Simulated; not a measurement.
# V_O (site 2) in Li2TeO3 (C2/m), charge +1

One charge state (+1) of a vacancy in Li2TeO3 (C2/m), run in a cell of 48 host atoms with 1 O taken out.

Method: plane-wave PAW DFT, PBEsol; relaxation and single points of a defect supercell at fixed charge in a uniform background.

### 1. Set-up

The cell holds 47 atoms: 16 Li, 8 Te and 23 O. Its edges and angles: a = 10.792 Å, b = 10.792 Å, c = 12.982 Å, α = 92.3°, β = 92.3°, γ = 123.5°. It derives from Li2TeO3 (space group C2/m). Vacuum lies along c. Nearest the centre at fractional (0.337, 0.488, 0.084): Te5 at 1.87 Å, Li12 at 1.93 Å, Li37 at 1.96 Å, Li4 at 2.00 Å, O9 at 2.86 Å, O8 at 2.88 Å, O47 at 2.94 Å, O21 at 2.95 Å. The cell carries charge +1.

Coordinates:

```xyz
47
Lattice="5.1068 -9.5070 -0.0056 5.1068 9.5070 -0.0056 -1.0817 0.0000 12.9371" Properties=species:S:1:pos:R:3
Li    0.9685   -1.4951    0.9079
Li    0.9685    1.4951    0.9079
Li    3.0566   -1.4951   12.0236
Li    3.0566    1.4951   12.0236
Te    3.5622    0.0000    2.1586
Te    0.4629    0.0000   10.7729
O     2.2937    0.0000   11.1209
O     1.7314    0.0000    1.8107
O     4.1233   -1.4306    1.0863
O    -0.0982   -1.4306   11.8453
O    -0.0982    1.4306   11.8453
Li    3.5219    3.2583    0.9051
Li    3.5219    6.2486    0.9051
Li    5.6099    3.2583   12.0208
Li    5.6099    6.2486   12.0208
Te    6.1155    4.7535    2.1558
Te    3.0163    4.7535   10.7701
O     4.8471    4.7535   11.1181
O     4.2848    4.7535    1.8079
O     6.6766    3.3229    1.0835
O     2.4552    3.3229   11.8425
O     6.6766    6.1841    1.0835
O     2.4552    6.1841   11.8425
Li    3.5219   -6.2486    0.9051
Li    3.5219   -3.2583    0.9051
Li    5.6099   -6.2486   12.0208
Li    5.6099   -3.2583   12.0208
Te    6.1155   -4.7535    2.1558
Te    3.0163   -4.7535   10.7701
O     4.8471   -4.7535   11.1181
O     4.2848   -4.7535    1.8079
O     6.6766   -6.1841    1.0835
O     2.4552   -6.1841   11.8425
O     6.6766   -3.3229    1.0835
O     2.4552   -3.3229   11.8425
Li    6.0753   -1.4951    0.9023
Li    6.0753    1.4951    0.9023
Li    8.1633   -1.4951   12.0181
Li    8.1633    1.4951   12.0181
Te    8.6689    0.0000    2.1530
Te    5.5697    0.0000   10.7673
O     7.4004    0.0000   11.1153
O     6.8382    0.0000    1.8051
O     9.2300   -1.4306    1.0807
O     5.0086   -1.4306   11.8397
O     9.2300    1.4306    1.0807
O     5.0086    1.4306   11.8397
```

Known beforehand: the electronic dielectric constant, principal values (1.60, 2.10, 2.36), and the static one, principal values (1.80, 3.21, 4.27), computed on the host (DFPT, PBEsol, on the LDA cell), and a cell off the functional's own equilibrium shifts the ionic part.

The cell's shortest repeat is 10.2 Å.

The run is spin-polarised, with the moment locked to 1 μB.

### 2. Geometry, PBEsol

Each atom starts 0.05 Å or so off its site in a random direction. Forces are taken at the zone centre alone. The cell holds 1 electron fewer than the neutral one, with a uniform background that keeps it neutral on the whole. The electron count is odd, so at least one spin is unpaired; this run locks the moment at 1 μB.

Contents of qp1_M1.relax_smeared/input.yaml:

```yaml
crystal:
  lattice:
    - [2.55337514, -4.75348594, -0.00279077]
    - [2.55337514, 4.75348594, -0.00279077]
    - [-1.08167048, 0.0, 12.9371178]
  atoms:
    - { symbol: Li, position: [0.36180761, 0.04727223, 0.07026597] }
    - { symbol: Li, position: [0.04727223, 0.36180761, 0.07026597] }
    - { symbol: Li, position: [0.95272777, 0.63819239, 0.92973403] }
    - { symbol: Li, position: [0.63819239, 0.95272777, 0.92973403] }
    - { symbol: Te, position: [0.73294871, 0.73294871, 0.16717189] }
    - { symbol: Te, position: [0.26705129, 0.26705129, 0.83282811] }
    - { symbol: O, position: [0.63127908, 0.63127908, 0.85988175] }
    - { symbol: O, position: [0.36872092, 0.36872092, 0.14011825] }
    - { symbol: O, position: [0.97575306, 0.67479885, 0.08431991] }
    - { symbol: O, position: [0.32520115, 0.02424694, 0.91568009] }
    - { symbol: O, position: [0.67479885, 0.97575306, 0.08431991] }
    - { symbol: O, position: [0.02424694, 0.32520115, 0.91568009] }
  supercell: [2, 2, 1]
  defects: [{ vacancy: 10 }]
total_charge: 1
basis:
  ecutwfc: 420
  xc_grid: 2
hamiltonian:
  xc: pbesol
kpoints:
  mp_grid: { grid: [1, 1, 1] }
magnetization:
  spin_polarized: true
  initial_magnetization: 1
  spin_locking: { lock_magnetization: hard }
scf:
  occupations: { method: fermi_dirac, width: 0.01 }
  max_iter: 100
output:
  forces: true
  charged_corrections:
    epsilon: [[2.36, 0.0, -0.04], [0.0, 2.1, 0.0], [-0.04, 0.0, 1.6]]
    static_epsilon: [[4.27, 0.0, -0.11], [0.0, 3.21, 0.0], [-0.11, 0.0, 1.8]]
relax:
  f_tol: 0.01
  max_steps: 80
  random_displacement: { amplitude: 0.05, seed: 7 }
checkpoint:
  write: "../qp1_M1.relax_smeared.run"
  compress: false
  write_wavefunctions: true
  write_every: 100000
```

On the command line:

```bash
dft run input.yaml --threads 4 --pin off --max-ram 7536MiB --backend cpu --events-out ev --progress --plain --runs-dir out
```

Numbers of over 12 decimals in the logs are rounded to 6 here.

The program printed:

```text
[... repeated set-up lines and file paths are left out, and long positions are rounded to six places ...]
Engine: dft, x86_64-unknown-linux-gnu
Pseudopotentials: kind: paw
Pseudopotential: Li, paw, valence charge 3, recommended cutoff 420 eV (normal), Li.paw
Pseudopotential: Te, paw, valence charge 16, recommended cutoff 420 eV (normal), Te.paw
Pseudopotential: O, paw, valence charge 6, recommended cutoff 420 eV (normal), O.paw
Functional definition: PBEsol
  exchange = pbesol_x
  correlation = pbesol_c
Crystal: 47 atoms, lattice volume = 1256.072 Å³
Basis set: ecut = 420 eV, 24525 PW (Γ), exchange–correlation on 150×150×180 points (8 copies of the dense FFT grid, shifted against one another)
Bands: 204, of which v1, the nominal top of the filled ones, is band 157 counted from 1 (156 counted from 0)
Symmetry: 1 space group operations
k-points: 1
Non-local potential: Li, projectors of the file, l = 0: 3, l = 1: 2, l = 2: 1
Non-local potential: Te, projectors of the file, l = 0: 2, l = 1: 2, l = 2: 2, l = 3: 2
Non-local potential: O, projectors of the file, l = 0: 2, l = 1: 2, l = 2: 1
PAW form: soft (Blöchl's): semilocal exchange-correlation on the pseudo side does not see the compensation charge
PAW frozen core: Te, regenerated for the run's functional, and the local potential with it (the file was generated under x = pbe(κ = 0.804, μ = 0.219515), c = pbe(β = 0.066725))
PAW frozen core: O, regenerated for the run's functional, and the local potential with it (the file was generated under x = pbe(κ = 0.804, μ = 0.219515), c = pbe(β = 0.066725))
PAW one-centre angular grid: Li, 110 points (default); XC on 64 Gauss nodes
PAW one-centre angular grid: Te, 590 points (default); XC on 64 Gauss nodes
PAW one-centre angular grid: O, 110 points (default); XC on 64 Gauss nodes
Initial density: superposition of atomic densities (neutral atoms scaled as one to the charged cell's electrons: chi_scale 0, normalization atom)
Starting moments: Σ|m| = 1 μB on 47 of 47 sites
Initial wavefunctions: pseudopotential atomic-orbital guess
Functional: x = pbesol(κ = 0.804, μ = 0.123457), c = pbesol(β = 0.046)
SCF iter   1: F=—  HF=-71444.504118 eV  |F-HF|=—  |Δ(HF+E_count)|=         —  Δρ=5.70e-2 (↑5.58e-2 ↓5.70e-2)  dr2=2.37e2  dr2_m=1.06e-1  M=1.000 μB ∫|m|=1.046 μB  β_m=0.30  ethr=3.10e-3  ⟨swp⟩=7.0  Hψ=1910  notcnv=0  defer=26
preconditioner: auto → Resta (q_TF=auto, 2.164 Å⁻¹)  ε∞=2.2  [insulator: Δε(μ)=2.346 eV  Ē_g=12.048 eV  σ=0.010 eV  W_gap=1.00  n_scr=216 (ndim 8)  ℏωp=13.0 eV  f_vac=0.445  D(μ)=0.00/eV (n_scr^D=0)  ε∞_Penn≈2.2  vacuum switching on, ρ_ref=1.1e-2 e/Å³]
spin=Collinear: Resta preconditioning applied to the charge; magnetization (m = ρ↑ − ρ↓) channel mixes plain (no charge-response kernel on spin).
SCF iter   2: F=—  HF=-71384.476128 eV  |F-HF|=—  |Δ(HF+E_count)|=    6.00e1  Δρ=1.78e-2 (↑1.73e-2 ↓1.78e-2)  dr2=2.89e1  dr2_m=8.16e-2  M=1.000 μB ∫|m|=1.046 μB  β_m=0.36  ethr=3.10e-3  ⟨swp⟩=3.0  Hψ=760  notcnv=0  defer=83
SCF iter   3: F=—  HF=-71377.448869 eV  |F-HF|=—  |Δ(HF+E_count)|=    7.03e0  Δρ=1.14e-2 (↑1.13e-2 ↓1.14e-2)  dr2=3.41e0  dr2_m=4.28e-2  M=1.000 μB ∫|m|=1.042 μB  β_m=0.56  ethr=3.10e-3  ⟨swp⟩=3.5  Hψ=632  notcnv=0  defer=83
SCF iter   4: F=—  HF=-71376.934352 eV  |F-HF|=—  |Δ(HF+E_count)|=   5.15e-1  Δρ=3.27e-3 (↑3.08e-3 ↓3.27e-3)  dr2=7.50e-1  dr2_m=4.90e-3  M=1.000 μB ∫|m|=1.055 μB  β_m=0.59  ethr=1.09e-3  ⟨swp⟩=3.5  Hψ=559  notcnv=0  defer=83
SCF iter   5: F=—  HF=-71376.899951 eV  |F-HF|=—  |Δ(HF+E_count)|=   3.44e-2  Δρ=2.14e-3 (↑1.84e-3 ↓2.14e-3)  dr2=2.05e-1  dr2_m=1.58e-3  M=1.000 μB ∫|m|=1.056 μB  β_m=0.49  ethr=2.39e-4  ⟨swp⟩=4.0  Hψ=555  notcnv=0  defer=83
SCF iter   6: F=—  HF=-71376.885847 eV  |F-HF|=—  |Δ(HF+E_count)|=   1.41e-2  Δρ=6.10e-4 (↑5.50e-4 ↓6.10e-4)  dr2=2.17e-2  dr2_m=1.36e-4  M=1.000 μB ∫|m|=1.059 μB  β_m=0.54  ethr=6.54e-5  ⟨swp⟩=3.0  Hψ=692  notcnv=0  defer=83
SCF iter   7: F=—  HF=-71376.887051 eV  |F-HF|=—  |Δ(HF+E_count)|=   1.20e-3  Δρ=3.27e-4 (↑2.84e-4 ↓3.27e-4)  dr2=4.52e-3  dr2_m=3.67e-5  M=1.000 μB ∫|m|=1.060 μB  β_m=0.47  ethr=6.93e-6  ⟨swp⟩=4.5  Hψ=554  notcnv=0  defer=83
SCF iter   8: F=—  HF=-71376.887537 eV  |F-HF|=—  |Δ(HF+E_count)|=   4.86e-4  Δρ=1.01e-4 (↑9.78e-5 ↓1.01e-4)  dr2=6.62e-4  dr2_m=4.87e-6  M=1.000 μB ∫|m|=1.061 μB  β_m=0.57  ethr=1.44e-6  ⟨swp⟩=3.0  Hψ=540  notcnv=0  defer=83
SCF iter   9: F=—  HF=-71376.888046 eV  |F-HF|=—  |Δ(HF+E_count)|=   5.09e-4  Δρ=4.61e-5 (↑4.61e-5 ↓4.44e-5)  dr2=9.28e-5  dr2_m=5.24e-7  M=1.000 μB ∫|m|=1.061 μB  β_m=0.49  ethr=2.12e-7  ⟨swp⟩=2.0  Hψ=527  notcnv=0  defer=83
SCF iter  10: F=—  HF=-71376.888057 eV  |F-HF|=—  |Δ(HF+E_count)|=   1.07e-5  Δρ=1.48e-5 (↑1.45e-5 ↓1.48e-5)  dr2=1.12e-5  dr2_m=1.46e-7  M=1.000 μB ∫|m|=1.061 μB  β_m=0.53  ethr=2.96e-8  ⟨swp⟩=2.0  Hψ=497  notcnv=0  defer=83
SCF iter  11: F=—  HF=-71376.888059 eV  |F-HF|=—  |Δ(HF+E_count)|=   2.07e-6  Δρ=6.89e-6 (↑6.74e-6 ↓6.89e-6)  dr2=1.55e-6  dr2_m=3.84e-8  M=1.000 μB ∫|m|=1.061 μB  β_m=0.60  ethr=7.99e-10  ⟨swp⟩=4.0  Hψ=1068  notcnv=0
SCF iter  12: F=-71376.888060 eV  HF=-71376.888060 eV  |F-HF|=5.08e-7  |Δ(HF+E_count)|=   9.87e-7  Δρ=4.64e-6 (↑4.64e-6 ↓4.45e-6)  dr2=8.90e-7  dr2_m=7.38e-9  M=1.000 μB ∫|m|=1.061 μB  ethr=4.95e-10  ⟨swp⟩=3.0  Hψ=930  notcnv=0
SCF 1 converged in 12 iterations: F = -71376.888060 eV  dr2 = 8.90e-7
  greatest PAW one-centre occupation: 1.000 electrons in one spin orbital (limit 2), on the Li atom at site 12 (counted from 0), in its partial waves of l = 0
relax step   1: F+E_penalty+E_count = -71376.88805954 eV  Δ(F+E_penalty+E_count) = +0.000e0 eV  max|allowed force component| = 2.072e0 eV/Å  Δτ_max = 0.0000 Å  (12 SCF iters, dr2 threshold 2.50e-6 eV, accepted)
[... the SCF cycles and remarks between the steps are left out from here to the last step ...]
relax step   2: F+E_penalty+E_count = -71377.88305704 eV  Δ(F+E_penalty+E_count) = -9.950e-1 eV  max|allowed force component| = 8.085e-1 eV/Å  Δτ_max = 0.1964 Å  (7 SCF iters, dr2 threshold 1.00e-4 eV, accepted)
relax step   3: F+E_penalty+E_count = -71378.12071772 eV  Δ(F+E_penalty+E_count) = -2.377e-1 eV  max|allowed force component| = 2.369e-1 eV/Å  Δτ_max = 0.2000 Å  (8 SCF iters, dr2 threshold 4.09e-5 eV, accepted)
relax step   4: F+E_penalty+E_count = -71378.20037621 eV  Δ(F+E_penalty+E_count) = -7.966e-2 eV  max|allowed force component| = 1.696e-1 eV/Å  Δτ_max = 0.1091 Å  (8 SCF iters, dr2 threshold 4.82e-6 eV, accepted)
relax step   5: F+E_penalty+E_count = -71378.22317753 eV  Δ(F+E_penalty+E_count) = -2.280e-2 eV  max|allowed force component| = 1.623e-1 eV/Å  Δτ_max = 0.2000 Å  (10 SCF iters, dr2 threshold 2.47e-6 eV, accepted)
relax step   6: F+E_penalty+E_count = -71378.22954219 eV  Δ(F+E_penalty+E_count) = -6.365e-3 eV  max|allowed force component| = 7.453e-2 eV/Å  Δτ_max = 0.0396 Å  (7 SCF iters, dr2 threshold 1.35e-5 eV, accepted)
relax step   7: F+E_penalty+E_count = -71378.23087877 eV  Δ(F+E_penalty+E_count) = -1.337e-3 eV  max|allowed force component| = 2.995e-2 eV/Å  Δτ_max = 0.0146 Å  (8 SCF iters, dr2 threshold 1.17e-6 eV, accepted)
relax step   8: F+E_penalty+E_count = -71378.23126297 eV  Δ(F+E_penalty+E_count) = -3.842e-4 eV  max|allowed force component| = 1.242e-2 eV/Å  Δτ_max = 0.0244 Å  (9 SCF iters, dr2 threshold 1.45e-7 eV, accepted)
SCF iter   1: F=—  HF=-71378.232045 eV  |F-HF|=—  |Δ(HF+E_count)|=         —  Δρ=3.26e-4 (↑3.26e-4 ↓2.82e-4)  dr2=2.76e-3  dr2_m=1.20e-4  M=1.000 μB ∫|m|=1.059 μB  β_m=0.30  ethr=8.74e-6  ⟨swp⟩=6.0  Hψ=1035  notcnv=0  defer=78
SCF iter   2: F=—  HF=-71378.231571 eV  |F-HF|=—  |Δ(HF+E_count)|=   4.75e-4  Δρ=2.21e-4 (↑2.21e-4 ↓1.88e-4)  dr2=1.09e-3  dr2_m=6.51e-5  M=1.000 μB ∫|m|=1.059 μB  β_m=0.50  ethr=8.83e-7  ⟨swp⟩=2.0  Hψ=518  notcnv=0  defer=78
SCF iter   3: F=—  HF=-71378.231399 eV  |F-HF|=—  |Δ(HF+E_count)|=   1.71e-4  Δρ=1.10e-4 (↑9.62e-5 ↓1.10e-4)  dr2=4.72e-4  dr2_m=1.02e-5  M=1.000 μB ∫|m|=1.059 μB  β_m=0.45  ethr=3.50e-7  ⟨swp⟩=2.0  Hψ=523  notcnv=0  defer=78
SCF iter   4: F=—  HF=-71378.231326 eV  |F-HF|=—  |Δ(HF+E_count)|=   7.33e-5  Δρ=3.02e-5 (↑2.34e-5 ↓3.02e-5)  dr2=2.07e-5  dr2_m=1.21e-6  M=1.000 μB ∫|m|=1.058 μB  β_m=0.50  ethr=1.51e-7  ⟨swp⟩=2.0  Hψ=522  notcnv=0  defer=78
SCF iter   5: F=—  HF=-71378.231590 eV  |F-HF|=—  |Δ(HF+E_count)|=   2.64e-4  Δρ=1.22e-5 (↑1.21e-5 ↓1.22e-5)  dr2=5.00e-6  dr2_m=1.89e-7  M=1.000 μB ∫|m|=1.058 μB  β_m=0.52  ethr=6.61e-9  ⟨swp⟩=2.0  Hψ=521  notcnv=0  defer=78
SCF iter   6: F=—  HF=-71378.231590 eV  |F-HF|=—  |Δ(HF+E_count)|=   5.44e-7  Δρ=3.20e-6 (↑3.20e-6 ↓2.88e-6)  dr2=2.71e-7  dr2_m=1.83e-8  M=1.000 μB ∫|m|=1.058 μB  β_m=0.56  ethr=1.60e-9  ⟨swp⟩=2.0  Hψ=521  notcnv=0  defer=78
iter 7 did not close the SCF: its close was put off for a magnetic moment that had not settled (scf_convergence_deferred on its scf_iter line)
SCF iter   7: F=-71378.231590 eV  HF=-71378.231590 eV  |F-HF|=3.54e-9  |Δ(HF+E_count)|=   1.11e-7  Δρ=1.62e-6 (↑1.58e-6 ↓1.62e-6)  dr2=7.15e-8  dr2_m=5.19e-9  M=1.000 μB ∫|m|=1.058 μB  β_m=0.59  ethr=3.19e-11  ⟨swp⟩=4.0  Hψ=1173  notcnv=0
iter 8 did not close the SCF: its close was put off for a magnetic moment that had not settled (scf_convergence_deferred on its scf_iter line)
SCF iter   8: F=-71378.231590 eV  HF=-71378.231590 eV  |F-HF|=1.07e-8  |Δ(HF+E_count)|=   2.88e-8  Δρ=7.96e-7 (↑7.00e-7 ↓7.96e-7)  dr2=2.20e-8  dr2_m=1.01e-9  M=1.000 μB ∫|m|=1.058 μB  β_m=0.57  ethr=2.29e-11  ⟨swp⟩=2.0  Hψ=1041  notcnv=0
SCF iter   9: F=-71378.231590 eV  HF=-71378.231590 eV  |F-HF|=2.91e-10  |Δ(HF+E_count)|=   2.44e-9  Δρ=2.03e-7 (↑1.82e-7 ↓2.03e-7)  dr2=1.34e-9  dr2_m=9.22e-11  M=1.000 μB ∫|m|=1.058 μB  ethr=7.01e-12  ⟨swp⟩=2.0  Hψ=980  notcnv=0
SCF 9 converged in 9 iterations: F = -71378.231590 eV  dr2 = 1.34e-9
relax step   9: F+E_penalty+E_count = -71378.23159036 eV  Δ(F+E_penalty+E_count) = -3.274e-4 eV  max|allowed force component| = 3.059e-3 eV/Å  Δτ_max = 0.0168 Å  (9 SCF iters, accepted)
NSCF: frozen V_eff on 1 k-points
the band table was solved once a step of the walk had ended and its energy, with any forces and stress, was formed, with the checks that follow a solve (1866 applications of the Hamiltonian). They found nothing against the state; [...]
SCF converged after 9 iterations
Stability checked in part: among states of this total moment the steps that led to this state did not find it unstable. No probe was made; neither looks for a lower state of another moment (fixed_total_moment; see scf.lower_state_search)
Magnetization: 1.0000 μB (157.0000 up, 156.0000 down)
Absolute magnetization: 1.0631 μB (∫|ρ↑−ρ↓|, with the PAW one-centre terms)
Spin contamination: 0.0020 ħ² per cell (⟨S²⟩ above its minimum at these occupations)
Per-site moments (μB) at R_I (Å): [(-1.8822452222040407e-5, 0.795219), (0.00167873, 0.797237), (0.00120507, 0.784621), [... 44 left out ...]
Free energy (F): -71378.231590 eV
Harris-Foulkes:  -71378.231590 eV  (|F-HF|=2.91e-10)
Internal energy: -71378.231590 eV  (E = F + TS)
E sigma→0 (E₀):  -71378.231590 eV
Fermi energy:    0.355248 (↑ 1.454367, ↓ -0.050511) eV
--- Per-component energies (eV) ---
  E_band       = -5753.508205
  E_kinetic    = 5835.406123
  E_local      = -80526.514059  (includes V_loc(G=0)·N_el)
  E_nonlocal   = -1873.854796
  E_hartree    = 39038.805697
  E_xc         = -2827.860700
  E_vxc        = -3197.424704  (∫ρ·V_xc dr)
  E_paw        = -40509.166706  (= ΣΔE_a)
  E_vpaw       = -4068.784872  (= ΣTr[D̂ρ^β])
  E_aug_tail   = 0.054709  (compensation charges beyond the density's cutoff)
  E_ewald      = 9481.087999
  E_core_change = 3.810143  (= ΣΔE_core)
  E_smearing   = -0.000000  (= −TS)
  E_closure    = 0.000000  (closes the sum)
  E_deformation_potential = 6.814598  (in the stress; not in F)
  Σ components = -71378.231590   (vs F -71378.231590, Δ=0.00e0)
--- Forces (eV/Å), atoms counted from 1 ---
  atom   1  Li     0.00127360     0.00088764     0.00125932
  atom   2  Li     0.00114470    -0.00006348    -0.00066911
  [... 1 atom left out ...]
  atom   4  Li     0.00081574    -0.00015270     0.00038686
  atom   5  Te    -0.00119655    -0.00152279    -0.00088332
  [... 2 atoms left out ...]
  atom   8  O      0.00033012     0.00002643     0.00027720
  atom   9  O      0.00008352     0.00305883     0.00075912
  [... 2 atoms left out ...]
  atom  12  Li     0.00070643     0.00014744    -0.00025079
  [... 8 atoms left out ...]
  atom  21  O     -0.00055778    -0.00082753     0.00071457
  [... 15 atoms left out ...]
  atom  37  Li     0.00067327     0.00041610     0.00011400
  [... 5 atoms left out ...]
  atom  43  O      0.00062248    -0.00033468     0.00176261
  [... 3 atoms left out ...]
  atom  47  O     -0.00016032     0.00155922    -0.00187706
  max |Σ_I F_I| component: 1.26e-5 eV/Å
--- Charged-cell corrections in eV (Makov–Payne, q = +1.000 e, ε = [[4.270, 0.000, -0.110], [0.000, 3.210, 0.000], [-0.110, 0.000, 1.800]]) ---
  F (periodic)     = -71378.231590  (uncorrected; the corrections below are reported, never added to it)
  E_corr1          = +0.548016  (monopole, q²α_M/2ε̄L, of the cell on which ε is isotropic)
  F Makov-Payne    = -71377.683574  (F + E_corr1; no measured alignment; for a localised charge, not one spread in a band: unchecked)
  no potential alignment in this run, which stands beside a crystal: run the host's input off dft write-host-input, and read the two finished runs by dft place-levels (neither reads a slab, a wire or a sheet, whose cell leaves a vacuum)
--- Band table (eV) ---
  k-point 0 ↑: bands = ["-43.0814", "-43.0525", "-42.9740", "-42.6738", [... 196 left out ...] "8.0530", "8.2087", "8.2193", "8.3628"]
  k-point 0 ↓: bands = ["-43.0803", "-43.0515", "-42.9737", "-42.6710", [... 196 left out ...] "8.0727", "8.2337", "8.2880", "8.3793"]
--- Relaxed structure (9 steps of the walk, 9 accepted, 0 SCFs on fresh bases) ---
  F+E_penalty+E_count = -71378.23159036 eV   max|allowed force component| = 3.059e-3 eV/Å
  atoms:
    - { symbol: Li, position: [0.184329, 0.022218, 0.074594] }
    - { symbol: Li, position: [0.017420, 0.175127, 0.069877] }
    [... 1 atom left out ...]
    - { symbol: Li, position: [0.314483, 0.483721, 0.889670] }
    - { symbol: Te, position: [0.369567, 0.367255, 0.169464] }
    [... 2 atoms left out ...]
    - { symbol: O, position: [0.186092, 0.187331, 0.140503] }
    - { symbol: O, position: [0.491870, 0.339012, 0.087887] }
    [... 2 atoms left out ...]
    - { symbol: Li, position: [0.156999, 0.533019, 0.053011] }
    [... 8 atoms left out ...]
    - { symbol: O, position: [0.160064, 0.510629, 0.906822] }
    [... 15 atoms left out ...]
    - { symbol: Li, position: [0.565015, 0.717525, 0.058103] }
    [... 5 atoms left out ...]
    - { symbol: O, position: [0.684294, 0.681479, 0.141869] }
    [... 3 atoms left out ...]
    - { symbol: O, position: [0.510883, 0.657441, 0.912950] }
```

It took 56 s on 4 threads of Intel Xeon 6975P-C (Granite Rapids), shared host; peak memory 1.9 GiB.

[end of part 1 of 2]

[Logs are printed without paths, hosts, clocks, repeated set-up lines and the standing remarks that a program may print on its own settings, such as how far it seeks lower states.]

[Hosts, paths, dates, database ids (printed as entryN), source tags and the programs' standing remarks are cut or masked in the printed files.]

[A defect's name tells the site on which it was built; relaxed atoms can leave that site.]

[For some hosts the program warned that the k-mesh of the response run may be too coarse for force constants and the static dielectric constant; such warnings are not shown here.]
